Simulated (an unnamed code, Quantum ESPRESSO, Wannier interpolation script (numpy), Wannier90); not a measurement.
# ZrRh: spin Hall conductivity from Wannier functions, part 2 of 2

Wanted: a Wannier model of ZrRh with spin–orbit coupling and its spin Hall conductivity.

Quantum ESPRESSO and Wannier90; PBE, plane waves, spinors with spin–orbit coupling; Wannier interpolation.

So far. Step 2 (Self-consistent run): The run, held to time reversal, converged; its Fermi energy lies at 19.08 eV on this program's zero.

### 7. Check of the interpolation

Level of this step: PBE plane-wave DFT on spinors with spin-orbit coupling, PseudoDojo norm-conserving fully relativistic potentials; Wannier interpolation (Wannier90).

Before any sum the model is held against the path.

The input, w.win:

```
(the same file with)
geninterp = true
```

Started as:

```sh
$ OMP_NUM_THREADS=1 postw90.x w > geninterp.out
```

The log of the run:

```text
[excerpt: banners, tables of k-points and intermediate centres left out]
                                    SYSTEM
                                    ------
                              Lattice Vectors (Ang)
                    a_1     3.255000   0.000000   0.000000
                    a_2     0.000000   3.255000   0.000000
                    a_3     0.000000   0.000000   3.255000
                   Unit Cell Volume:      34.48681  (Ang^3)
                        Reciprocal-Space Vectors (Ang^-1)
                    b_1     1.930318   0.000000   0.000000
                    b_2     0.000000   1.930318   0.000000
                    b_3     0.000000   0.000000   1.930318
 *----------------------------------------------------------------------------*
 |   Site       Fractional Coordinate          Cartesian Coordinate (Ang)     |
 +----------------------------------------------------------------------------+
 | zr   1   0.50000   0.50000   0.50000   |    1.62750   1.62750   1.62750    |
 | rh   1   0.00000   0.00000   0.00000   |    0.00000   0.00000   0.00000    |
 *----------------------------------------------------------------------------*
 *-------------------------------- POSTW90 -----------------------------------*
 |  Number of Wannier Functions               :                36             |
 |  Number of electrons per state             :                 1             |
 |  Scissor shift applied to conduction bands :             0.000             |
 |  Number of valence bands                   :       not defined             |
 |  Fermi energy (eV)                         :             0.000             |
 |  Output verbosity (1=low, 5=high)          :                 1             |
 |  Timing Level (1=low, 5=high)              :                 1             |
[... cut ...]
 |  Global interpolation k-points defined     :                 F             |
 *----------------------------------------------------------------------------*
 *----------------------------------------------------------------------------*
 *------------------------Generic Band Interpolation--------------------------*
 |  Compute Properties at given k-points      :                 T             |
 |  Calculate band gradients                  :                 F             |
 |  Write data into a single file             :                 T             |
 *----------------------------------------------------------------------------*
 *---------------------------------- K-MESH ----------------------------------*
 +----------------------------------------------------------------------------+
 |                    Distance to Nearest-Neighbour Shells                    |
 |                    ------------------------------------                    |
 |          Shell             Distance (Ang^-1)          Multiplicity         |
 |          -----             -----------------          ------------         |
 +----------------------------------------------------------------------------+
 | The b-vectors are chosen automatically                                     |
 | The following shells are used:                       1                     |
 +----------------------------------------------------------------------------+
 |                        Shell   # Nearest-Neighbours                        |
 |                        -----   --------------------                        |
 |                          1               6                                 |
 +----------------------------------------------------------------------------+
 | Completeness relation is fully satisfied [Eq. (B1), PRB 56, 12847 (1997)]  |
 +----------------------------------------------------------------------------+
 |                  b_k Vectors (Ang^-1) and Weights (Ang^2)                  |
 |                  ----------------------------------------                  |
 |            No.         b_k(x)      b_k(y)      b_k(z)        w_b           |
 |            ---        --------------------------------     --------        |
 +----------------------------------------------------------------------------+
 |                           b_k Directions (Ang^-1)                          |
 |                           -----------------------                          |
 |            No.           x           y           z                         |
 |            ---        --------------------------------                     |
 +----------------------------------------------------------------------------+
 Reading restart information from file w.chk :
 written on   at 19:29:28 ... done
 *---------------------------------------------------------------------------*
 |                      Generic Band Interpolation routines                  |
 *---------------------------------------------------------------------------*
 |                                All done.                                  |
 *---------------------------------------------------------------------------*
 *===========================================================================*
 *===========================================================================*
 All done: postw90 exiting
```

Wannier model against the run's bands. The electronic bands at the labelled points (eV, zero at the Fermi level; # counts the bands kept):

| point | #11 | #12 | #13 | #14 | #15 | #16 | #17 | #18 |
| --- | --- | --- | --- | --- | --- | --- | --- | --- |
| Γ | -2.30 | -2.30 | 1.09 | 1.09 | 1.09 | 1.09 | 4.29 | 4.29 |
| halfway | -2.16 | -2.16 | 0.04 | 0.04 | 1.31 | 1.31 | 2.04 | 2.04 |
| X | -1.88 | -1.88 | -1.30 | -1.30 | 0.22 | 0.22 | 0.74 | 0.74 |
| halfway | -1.17 | -1.17 | -0.42 | -0.42 | 0.41 | 0.41 | 1.87 | 1.87 |
| M | -0.29 | -0.29 | 1.20 | 1.20 | 1.20 | 1.20 | 1.76 | 1.76 |
| halfway | -2.27 | -2.27 | 0.63 | 0.63 | 0.75 | 0.75 | 1.27 | 1.27 |
| Γ | -2.30 | -2.30 | 1.09 | 1.09 | 1.09 | 1.09 | 4.29 | 4.29 |
| halfway | -3.15 | -3.15 | 1.08 | 1.08 | 1.09 | 1.09 | 2.16 | 2.16 |
| R | -2.21 | -2.21 | -1.01 | -1.01 | -1.01 | -1.01 | 4.90 | 4.90 |
| halfway | -1.38 | -1.38 | -0.42 | -0.42 | 0.53 | 0.53 | 1.58 | 1.58 |
| X | -1.88 | -1.88 | -1.30 | -1.30 | 0.22 | 0.22 | 0.74 | 0.74 |

The same for DFT:

| point | #11 | #12 | #13 | #14 | #15 | #16 | #17 | #18 |
| --- | --- | --- | --- | --- | --- | --- | --- | --- |
| Γ | -2.30 | -2.30 | 1.09 | 1.09 | 1.09 | 1.09 | 4.24 | 4.24 |
| X | -1.88 | -1.88 | -1.30 | -1.30 | 0.22 | 0.22 | 0.74 | 0.74 |
| M | -0.29 | -0.29 | 1.20 | 1.20 | 1.20 | 1.20 | 1.76 | 1.76 |
| Γ | -2.30 | -2.30 | 1.09 | 1.09 | 1.09 | 1.09 | 4.24 | 4.24 |
| R | -2.21 | -2.21 | -1.01 | -1.01 | -1.01 | -1.01 | 4.90 | 4.90 |
| X | -1.88 | -1.88 | -1.30 | -1.30 | 0.22 | 0.22 | 0.74 | 0.74 |

Numbers from this step:

```
miss along the path near the Fermi energy, r.m.s.  : 0.0218 eV
miss along the path near the Fermi energy, largest : 0.0969 eV
```

### 8. Sums over the zone

Now the model is summed over the zone. Several meshes show the convergence; the finer ones use the symmetry of the state to skip equivalent points.

A script takes Wannier90's subspace and gauge as they are, with no iterations of its own, and reads the exact spin matrices. Pairs of states closer than 0.02 eV are damped in the spin and orbital sums (the key broadening serves the optics alone). Meshes are rounded to multiples of the Wannier mesh, and the results are averaged over the point group, which imposes its zeros and equalities. The key l_leaves_out drops the listed p shells from the orbital operator. 

The input, berry.in:

```
seed = w
model = wannier90
reduce_mesh = true
fermi_energy = 19.08474
temperature = 300
threads = 2
electrons = 13
meshes = 24 24 24  52 52 52  76 76 76
outer_window = 11.82 57.57
frozen_window = 11.82 22.08
l_leaves_out = 2 5  # p shells of the metals
broadening = 0.2
```

Started as:

```sh
$ python berry.py berry.in
```

The log of the run:

```text
Wannier interpolation of Berry-phase quantities

 bands 74, functions 36, k-points 64 (4 4 4), neighbours 6
 states in the outer window: 64 to 72; frozen: 16 to 22
 subspace: Omega_I = 32.8612 A^2 [...]; least singular value of the projections 3.80e-02; [...]; share on the trial orbitals 0.9677
 total spread 55.6576 A^2
   n      centre (A)                     spread (A^2)
   1    1.6275    1.6275    1.6275     2.4696
   2    1.6275    1.6275    1.6275     2.4696
   3    1.6275    1.6275    1.6275     2.5294
   4    1.6275    1.6275    1.6275     2.5294
   5    1.6275    1.6275    1.6275     2.5294
   6    1.6275    1.6275    1.6275     2.5294
[...]
sums are averaged over 96 operations of the point group (48 with time reversal)
 Fermi level of the model for 13 electrons at 300 K: 19.1067 eV (+22 meV from the typed one)
 model ready after 5 s

 anomalous Hall conductivity at the Fermi level (S/cm)
   mesh            T = 0: yz          zx          xy    |  T: yz          zx          xy       seconds   points summed
   24   24   24          0.0         0.0         0.0  |         0.0         0.0         0.0      16.3     13824
   52   52   52          0.0         0.0         0.0  |         0.0         0.0         0.0       6.5      5376
   76   76   76          0.0         0.0         0.0  |         0.0         0.0         0.0      16.9     14080
 mesh 24 24 24: spin Hall z:xy x:yz y:zx     411.0     411.0     411.0; orbital    2137.4    2137.4    2137.4; Nernst   0.000   0.000   0.000
 mesh 52 52 52: spin Hall z:xy x:yz y:zx     401.3     401.3     401.3; orbital    2131.9    2131.9    2131.9; Nernst   0.000   0.000   0.000
 mesh 76 76 76: spin Hall z:xy x:yz y:zx     399.0     399.0     399.0; orbital    2128.2    2128.2    2128.2; Nernst   0.000   0.000   0.000
 largest part removed by the averaging on the shifted mesh 24 24 24 (noise of model and mesh): ahc 0, shc 80, ohc 39

 at the Fermi level, T = 300 K: states below 12.999, density of states 1.841 /eV a cell
[...]
plasma energies xx yy zz (eV):    6.923    6.923    6.923
[...]
spin Hall conductivity ((hbar/e) S/cm); rows current, columns field
   x         0.0        0.0        0.0
             0.0        0.0      399.0
             0.0     -399.0        0.0
   y         0.0        0.0     -399.0
             0.0        0.0        0.0
           399.0        0.0        0.0
   z         0.0      399.0        0.0
          -399.0        0.0        0.0
             0.0        0.0        0.0
 orbital (atom-centred) Hall conductivity ((hbar/e) S/cm); rows current, columns field
   x         0.0        0.0        0.0
             0.0        0.0     2128.2
             0.0    -2128.2        0.0
   y         0.0        0.0    -2128.2
             0.0        0.0        0.0
          2128.2        0.0        0.0
   z         0.0     2128.2        0.0
         -2128.2        0.0        0.0
             0.0        0.0        0.0
[...]
done after 44 s
```

The job ended after 45 s (2 threads; peak memory 0.34 GiB; 87 s of CPU time).

Counting electrons on the dense mesh moves the Fermi energy by +22 meV from the typed one; the mesh and smearing of the self-consistent run and the miss of the model all enter. All sums of the script use the moved value.

The model follows the run's bands within 1.5 eV of the Fermi energy to 22 meV r.m.s. and 97 meV at worst, inside the 50 and 400 meV that were set as limits.

On the meshes from coarse to fine the spin Hall component z:xy at 300 K reads 411, 401 and 399 (hbar/e) S/cm. The last step changes it by under 1 %, so at the Fermi energy the sum has settled for this model.

T = 300 K, mesh [76, 76, 76]. Table of spin Hall conductivity, z:xy = x:yz = y:zx by shift of the Fermi energy, zero at the neutral filling:

| shift of the Fermi energy (eV) | spin Hall conductivity, z:xy = x:yz = y:zx ((hbar/e) S/cm) |
| --- | --- |
| -1.50 | 121 |
| -1.40 | 122 |
| -1.35 | 122 |
| -1.25 | 132 |
| -1.20 | 143 |
| -1.10 | 173 |
| -1.00 | 192 |
| -0.95 | 178 |
| -0.85 | 177 |
| -0.75 | 228 |
| -0.70 | 284 |
| -0.60 | 575 |
| -0.55 | 875 |
| -0.45 | 1002 |
| -0.35 | 541 |
| -0.30 | 532 |
| -0.20 | 497 |
| -0.10 | 424 |
| -0.05 | 401 |
| 0.00 | 399 |
| 0.05 | 386 |
| 0.10 | 368 |
| 0.20 | 322 |
| 0.30 | 278 |
| 0.35 | 249 |
| 0.45 | 158 |
| 0.55 | -10.7 |
| 0.60 | -49.5 |
| 0.70 | 39.4 |
| 0.75 | 86.7 |
| 0.85 | 176 |
| 0.95 | 338 |
| 1.00 | 347 |
| 1.10 | 283 |
| 1.20 | 364 |
| 1.25 | 183 |
| 1.35 | -103 |
| 1.40 | -123 |
| 1.50 | -163 |

Lorentzian half width 0.2 eV; sound only where both levels lie in the frozen window. Interband conductivity, Re xx = Re yy = Re zz against photon energy:

| photon energy (eV) | interband conductivity, Re xx = Re yy = Re zz (S/cm) |
| --- | --- |
| 0.0000 | 2257 |
| 0.2500 | 2401 |
| 0.5000 | 2407 |
| 0.7500 | 2882 |
| 1.0000 | 3080 |
| 1.2500 | 2871 |
| 1.5000 | 2698 |
| 1.7500 | 2655 |
| 2.0000 | 2876 |
| 2.2500 | 3234 |
| 2.5000 | 3680 |
| 2.7500 | 4580 |
| 3.0000 | 5814 |
| 3.2500 | 7097 |
| 3.5000 | 8397 |
| 3.7500 | 9741 |
| 4.0000 | 9581 |
| 4.2500 | 8874 |
| 4.5000 | 8594 |
| 4.7500 | 8210 |
| 5.0000 | 7672 |
| 5.2500 | 7781 |
| 5.5000 | 8218 |
| 5.7500 | 8389 |
| 6.0000 | 7947 |

### 9. Spin Hall conductivity by postw90

postw90 gives one component by its own formula, as a check of size and sign.

The input, w.win:

```
(the same file with)
berry = true
berry_task = shc
shc_method = qiao
berry_kmesh = 12 12 12
shc_alpha = 1
shc_beta = 2
shc_gamma = 3
kubo_adpt_smr = false
kubo_smr_fixed_en_width = 0.05
fermi_energy_min = 18.0847
fermi_energy_max = 20.0847
fermi_energy_step = 0.1
```

Started as:

```sh
$ OMP_NUM_THREADS=1 mpirun -n 2 postw90.x w > shc.out
```

The log of the run:

```text
[excerpt: banners, tables of k-points and intermediate centres left out]
                                    SYSTEM
                                    ------
                              Lattice Vectors (Ang)
                    a_1     3.255000   0.000000   0.000000
                    a_2     0.000000   3.255000   0.000000
                    a_3     0.000000   0.000000   3.255000
                   Unit Cell Volume:      34.48681  (Ang^3)
                        Reciprocal-Space Vectors (Ang^-1)
                    b_1     1.930318   0.000000   0.000000
                    b_2     0.000000   1.930318   0.000000
                    b_3     0.000000   0.000000   1.930318
 *----------------------------------------------------------------------------*
 |   Site       Fractional Coordinate          Cartesian Coordinate (Ang)     |
 +----------------------------------------------------------------------------+
 | zr   1   0.50000   0.50000   0.50000   |    1.62750   1.62750   1.62750    |
 | rh   1   0.00000   0.00000   0.00000   |    0.00000   0.00000   0.00000    |
 *----------------------------------------------------------------------------*
 *-------------------------------- POSTW90 -----------------------------------*
 |  Number of Wannier Functions               :                36             |
 |  Number of electrons per state             :                 1             |
 |  Scissor shift applied to conduction bands :             0.000             |
 |  Number of valence bands                   :       not defined             |
 |  Fermi energy     :      21 steps from   18.085 to   20.085 eV             |
 |  Output verbosity (1=low, 5=high)          :                 1             |
 |  Timing Level (1=low, 5=high)              :                 1             |
[... cut ...]
 +----------------------------------------------------------------------------+
 | Completeness relation is fully satisfied [Eq. (B1), PRB 56, 12847 (1997)]  |
 +----------------------------------------------------------------------------+
 |                  b_k Vectors (Ang^-1) and Weights (Ang^2)                  |
 |                  ----------------------------------------                  |
 |            No.         b_k(x)      b_k(y)      b_k(z)        w_b           |
 |            ---        --------------------------------     --------        |
 +----------------------------------------------------------------------------+
 |                           b_k Directions (Ang^-1)                          |
 |                           -----------------------                          |
 |            No.           x           y           z                         |
 |            ---        --------------------------------                     |
 +----------------------------------------------------------------------------+
 Reading restart information from file w.chk :
 written on   at 19:29:28 ... done
 Reading overlaps from w.mmn in get_AA_R
 Reading spin matrices from w.spn in get_SS_R : Created
 Reading spin matrices from w.spn in get_SHC_R : Created
 Reading overlaps from w.mmn in get_SHC_R
 Properties calculated in module  b e r r y
   * Spin Hall Conductivity
     Qiao's SHC (Phys.Rev.B 98.214402)
     Fermi energy scan
 Calculation started
   k-points       wall      diff
 Interpolation grid: 12 12 12
 Using fixed smearing
       fixed smearing width    0.050 eV
 Output data files related to Spin Hall conductivity:
   * w-shc-fermiscan.dat
 All done: postw90 exiting
```

T = 0 K, mesh [12, 12, 12]. Table of spin Hall conductivity, z:xy by shift of the Fermi energy, zero at the Fermi energy typed for the model:

| shift of the Fermi energy (eV) | spin Hall conductivity, z:xy ((hbar/e) S/cm) |
| --- | --- |
| -1.000 | 457 |
| -0.900 | 547 |
| -0.800 | 636 |
| -0.700 | 349 |
| -0.600 | -154 |
| -0.500 | 276 |
| -0.400 | 3741 |
| -0.300 | 1234 |
| -0.200 | 866 |
| -0.100 | 249 |
| 0.000 | -162 |
| 0.100 | 242 |
| 0.200 | 212 |
| 0.300 | 348 |
| 0.400 | 329 |
| 0.500 | 143 |
| 0.600 | 135 |
| 0.700 | -24.6 |
| 0.800 | 118 |
| 0.900 | 159 |
| 1.000 | 1568 |

The scan is centred on the Fermi energy typed for the model. At zero temperature and on this coarse mesh it is a rough check: at zero shift it gives -162, and the dense sum at 300 K gave 399 for this component, at a Fermi energy moved by +22 meV. The two also damp close pairs of states differently (0.05 and 0.02 eV), which matters where spin–orbit splittings are that small.

### 10. Size in conductance quanta

The volume an atom is 17.24 Å³, and its cube root, d = 2.58 Å, serves as a length scale. One conductance quantum over that length gives (e²/h)/d = 3.874×10⁻⁵ S / 2.58×10⁻⁸ cm = 1502 S/cm. The computed 399 (ħ/e) × S/cm is 0.27 of that. For a sample with a resistivity of 50 μΩ cm (σ = 2×10⁴ S/cm, a value assumed for the example) the spin Hall angle, θ = (2e/ħ) σ_s/σ, would be 2 × 399/20000 = 4.0 %; authors who leave out the factor 2 quote half of that.

### 11. Outcome

```json
{"spin Hall conductivity z:xy (spin:current,field) at 300 K": "399 (hbar/e) S/cm", "Wannier functions": "36, miss along the path 22 meV r.m.s. near the Fermi energy"}
```

**Reading.** The spin Hall conductivity z:xy is 399 (hbar/e) S/cm. Within ±1.0 eV this spin Hall component is largest in size, about 1153, with the Fermi energy shifted by -0.50 eV; away from zero shift the mesh wasn't checked. Along the transition series the intrinsic spin Hall conductivity tends to be negative up to about seven s and d electrons an atom and positive beyond, following the sign of L·S. This crystal has 6.5, near the change of sign. Only the intrinsic part is computed; wherever there are carriers, scattering adds side-jump and skew parts of either sign.

[Logs and program files are shortened in this print: banners, set-up blocks, solver, clock and traceback lines can be left out without a mark of their own.]

[Logs are printed without paths, hosts, clocks, repeated set-up lines and the standing remarks that a program may print on its own settings, such as how far it seeks lower states.]

[Hosts, paths, dates, database ids (printed as entryN), source tags and the programs' standing remarks are cut or masked in the printed files.]

[Where a cell is said to come from a database of computed structures, the database is the Materials Project.]

[Lattice constants of own cells that a recipe calls measured were typed without a cited source.]

[This study's Quantum ESPRESSO runs used version 7.5.]
